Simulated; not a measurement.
# How the smearing shapes the phonons of LaSe (Fm-3m)

Wanted: frequencies of LaSe (Fm-3m) solved wavevector by wavevector at several smearings.

Calculated with an electronic-structure code; DFT PBEsol, scalar-relativistic, plane waves, PAW.

Most raw output is cut from this account.

### Step 1. The structure

Symmetry: Fm-3m, No. 225, cubic system. The conventional cell has a = 6.060 Å, b = 6.060 Å, c = 6.060 Å, α = 90.00°, β = 90.00°, γ = 90.00°. Nearest to La lie 6 Se at 3.03 Å. Nearest to Se lie 6 La at 3.03 Å. Farther neighbours and most contacts between anions are not listed.

As a file:

```cif
data_structure
_symmetry_space_group_name_H-M 'Fm-3m'
_symmetry_Int_Tables_number 225
_cell_length_a 6.0600
_cell_length_b 6.0600
_cell_length_c 6.0600
_cell_angle_alpha 90.000
_cell_angle_beta 90.000
_cell_angle_gamma 90.000
_cell_volume 222.55
loop_
_atom_site_label
_atom_site_type_symbol
_atom_site_symmetry_multiplicity
_atom_site_Wyckoff_symbol
_atom_site_fract_x
_atom_site_fract_y
_atom_site_fract_z
_atom_site_occupancy
La1 La 4 a 0.00000 0.00000 0.00000 1
Se1 Se 4 b 0.50000 0.00000 0.00000 1
```

### Step 2. Relaxation

Lattice constant and positions set the bands and the force constants, so the cell is relaxed first.

File input.yaml:

```yaml
crystal:
  lattice:
    - [0.0, 3.03, 3.03]
    - [3.03, 0.0, 3.03]
    - [3.03, 3.03, 0.0]
  atoms:
    - { symbol: La, position: [0.0, 0.0, 0.0] }
    - { symbol: Se, position: [0.5, 0.5, 0.5] }
kpoints:
  mp_grid: { grid: [8, 8, 8] }
hamiltonian:
  xc: pbesol
scf:
  occupations: { method: gaussian, width: 0.1 }
output:
  forces: true
  stress: true
  eigenvalues: true
relax:
  adjacent_minimum: "off"
  f_tol: 0.005
  max_steps: 80
  cell: { stress_tol: 0.05 }
```

Command:

```sh
$ dft run input.yaml --threads 4 --pin off --max-ram 8192MiB --backend cpu --events-out ev --progress --plain --runs-dir out
```

The job ended after 2.5 s (4 threads of Arm Neoverse V2, shared host; peak memory 0.38 GiB; 8.1 s of CPU time).

The steps of the relaxation:

```
step  energy less that of the first step (eV)  largest force component (eV/Å)  pressure (GPa)  volume (Å³)
   1                                   0.0000                          0.0000           -1.44        55.64
   2                                   0.0009                          0.0000            1.71        53.42
   3                                  -0.0050                          0.0000           -0.06        54.60
   4                                  -0.0050                          0.0000            0.00        54.56
   5                                  -0.0049                          0.0000            0.00        54.56
```

The log counts 1 steps on a newly chosen plane-wave basis, not all of them marked here; energy and pressure can jump at such steps. Relaxation step 2 was tried and not accepted.

```
conventional cell, symmetrised  before  after  change
                         a (Å)   6.060  6.021  -0.7 %
                         b (Å)   6.060  6.021  -0.7 %
                         c (Å)   6.060  6.021  -0.7 %
              volume (Å³/atom)   27.82  27.28  -1.9 %
```

The relaxed structure:

```cif
data_structure
_symmetry_space_group_name_H-M 'P 1'
_symmetry_Int_Tables_number 1
_cell_length_a 4.2572
_cell_length_b 4.2572
_cell_length_c 4.2572
_cell_angle_alpha 60.000
_cell_angle_beta 60.000
_cell_angle_gamma 60.000
_cell_volume 54.56
loop_
_atom_site_label
_atom_site_type_symbol
_atom_site_fract_x
_atom_site_fract_y
_atom_site_fract_z
_atom_site_occupancy
La1 La 0.00000 0.00000 0.00000 1
Se2 Se 0.50000 0.50000 0.50000 1
```

Numbers from this step:

| Item | Value |
| --- | --- |
| pressure | 0.001978 GPa |
| volume per atom | 27.28 Å³ |
| metallic on mesh | yes |
| gap on the k-mesh | 0 eV |

The largest force is now zero by symmetry and the largest stress component 0.0020 GPa, small enough for phonons.

### Step 3. Wavevectors along a line: Fermi–Dirac smearing of 0.1 eV

Each wavevector is solved by itself, so no interpolation smooths a dip of the branch.

File input.yaml:

```yaml
crystal:
  lattice:
    - [0.0, 3.0102985335, 3.0102985335]
    - [3.0102985335, 0.0, 3.0102985335]
    - [3.0102985335, 3.0102985335, 0.0]
  atoms:
    - { symbol: La, position: [0.0, 0.0, 0.0] }
    - { symbol: Se, position: [0.5, 0.5, 0.5] }
kpoints:
  mp_grid: { grid: [16, 16, 16] }
hamiltonian:
  xc: pbesol
scf:
  occupations: { method: fermi_dirac, width: 0.1 }
output:
  eigenvalues: true
phonons:
  method: dfpt
  qpoints:
    - [0, 0, 0]
    - [0.0625, 0.0, 0.0625]
    - [0.1875, 0.0, 0.1875]
    - [0.3125, 0.0, 0.3125]
    - [0.4375, 0.0, 0.4375]
```

The job ended after 5.4 min (4 threads; peak memory 3.3 GiB; 21 min of CPU time).

Each wavevector solved by linear response. Frequency against |q| along the line:

```
|q| along the line (Å⁻¹)  mode 1 = mode 2 (cm⁻¹)  mode 3 (cm⁻¹)  mode 4 (cm⁻¹)  mode 5 = mode 6 (cm⁻¹)
                   0.000                       0              0            187                     187
                   0.131                    10.8           36.5            185                     186
                   0.391                    32.6           92.8            169                     183
                   0.652                    52.9           95.8            163                     178
                   0.913                    64.8           74.1            172                     176
```

### Step 4. Phonons along a line: Fermi–Dirac smearing of 0.25 eV

The smearing blurs the Fermi surface that screens the phonons; a Fermi–Dirac width is an electronic temperature.

Changes to input.yaml since step 3:

```diff
@@ -13,3 +13,3 @@
 scf:
-  occupations: { method: fermi_dirac, width: 0.1 }
+  occupations: { method: fermi_dirac, width: 0.25 }
 output:
```

Wider smearing eases the sum over k-points of a metal but moves the result away from its zero-temperature value.

The job ended after 7.6 min (4 threads; peak memory 4.4 GiB; 30 min of CPU time).

Each wavevector solved by linear response. The frequency by |q| along the line:

```
|q| along the line (Å⁻¹)  mode 1 = mode 2 (cm⁻¹)  mode 3 (cm⁻¹)  mode 4 (cm⁻¹)  mode 5 = mode 6 (cm⁻¹)
                   0.000                       0              0            184                     184
                   0.131                    10.8           36.5            182                     183
                   0.391                    32.4           93.3            167                     180
                   0.652                    51.8           98.5            162                     176
                   0.913                    63.0           74.7            172                     175
```

Against step 3 (now smearing width 0.25 eV), the free energy moves by -50.5 meV an atom.

### Step 5. Wavevectors along a line: Fermi–Dirac smearing of 0.04 eV

Changes to input.yaml since step 4:

```diff
@@ -13,3 +13,3 @@
 scf:
-  occupations: { method: fermi_dirac, width: 0.25 }
+  occupations: { method: fermi_dirac, width: 0.04 }
 output:
```

Narrower smearing comes nearer the zero-temperature value but asks more of the mesh.

Elapsed: 5.1 min, on 4 threads; peak memory 3 GiB; 20 min of CPU time.

Each wavevector solved by linear response. The frequency by |q| along the line:

```
|q| along the line (Å⁻¹)  mode 1 = mode 2 (cm⁻¹)  mode 3 (cm⁻¹)  mode 4 (cm⁻¹)  mode 5 = mode 6 (cm⁻¹)
                   0.000                       0              0            187                     187
                   0.131                    10.8           36.6            185                     187
                   0.391                    32.5           92.3            169                     183
                   0.652                    53.0           95.0            164                     178
                   0.913                    65.1           75.4            173                     176
```

Against step 3 (now smearing width 0.04 eV), the free energy moves by +8.1 meV an atom.

### Step 6. Phonons along a line: Methfessel–Paxton smearing of 0.2 eV

The smearing blurs the Fermi surface that screens the phonons; a Methfessel–Paxton width blurs it less than a thermal one.

Changes to input.yaml since step 5:

```diff
@@ -13,3 +13,3 @@
 scf:
-  occupations: { method: fermi_dirac, width: 0.04 }
+  occupations: { method: methfessel_paxton, width: 0.2 }
 output:
```

Wall time 5.4 min (4 threads); peak memory 3.3 GiB; 21 min of CPU time.

Each wavevector solved by linear response. Table of frequency by |q| along the line:

```
|q| along the line (Å⁻¹)  mode 1 = mode 2 (cm⁻¹)  mode 3 (cm⁻¹)  mode 4 (cm⁻¹)  mode 5 = mode 6 (cm⁻¹)
                   0.000                       0              0            188                     188
                   0.131                    10.8           36.5            185                     187
                   0.391                    32.5           92.5            169                     183
                   0.652                    53.1           95.2            164                     178
                   0.913                    65.2           74.9            173                     176
```

Against step 3 (now occupations Methfessel-Paxton and smearing width 0.2 eV), the free energy moves by +9.7 meV an atom.

### Step 7. Smearing and the soft branch

Table of lowest frequency by |q| along the line:

```
|q| along the line (Å⁻¹)  fermi dirac 0.1 eV, k 16x16x16 (cm⁻¹)  fermi dirac 0.25 eV, k 16x16x16 (cm⁻¹)  fermi dirac 0.04 eV, k 16x16x16 (cm⁻¹)  methfessel paxton 0.2 eV, k 16x16x16 (cm⁻¹)
                   0.000                                      0                                       0                                       0                                            0
                   0.131                                   10.8                                    10.8                                    10.8                                         10.8
                   0.391                                   32.6                                    32.4                                    32.5                                         32.5
                   0.652                                   52.9                                    51.8                                    53.0                                         53.1
                   0.913                                   64.8                                    63.0                                    65.1                                         65.2
```

### Step 8. Outcome

```yaml
phonon_run_of_the_rows_without_a_label_of_their_own: PBEsol, k 16×16×16
lowest_branch_at_the_last_solved_point_fermi_dirac_0p1_ev: 64.8 cm⁻¹ at |q| = 0.913 Å⁻¹
lowest_branch_at_the_last_solved_point_fermi_dirac_0p25_ev: 63.0 cm⁻¹ at |q| = 0.913 Å⁻¹
lowest_branch_at_the_last_solved_point_fermi_dirac_0p04_ev: 65.1 cm⁻¹ at |q| = 0.913 Å⁻¹
lowest_branch_at_the_last_solved_point_methfessel_paxton_0p2_ev: 65.2 cm⁻¹ at |q| = 0.913 Å⁻¹
```

No branch softens by more than 4 % of the top frequency as the smearing narrows, so no anomaly that hangs on the smearing shows at these points. The line holds 5 wavevectors, so a narrow dip between them would be missed. Between Fermi–Dirac 0.25 eV and Fermi–Dirac 0.04 eV the largest change, with modes counted by rank of frequency, is in mode 5 at |q| = 0.131 Å⁻¹, from 183 to 187 cm⁻¹. Where branches cross, a count by rank can hide a softening. At the narrowest width the k mesh may not resolve the Fermi surface, so part of the change can be mesh noise.

[Logs are printed without paths, hosts, clocks, repeated set-up lines and the standing remarks that a program may print on its own settings, such as how far it seeks lower states.]

[Hosts, paths, dates, database ids (printed as entryN), source tags and the programs' standing remarks are cut or masked in the printed files.]
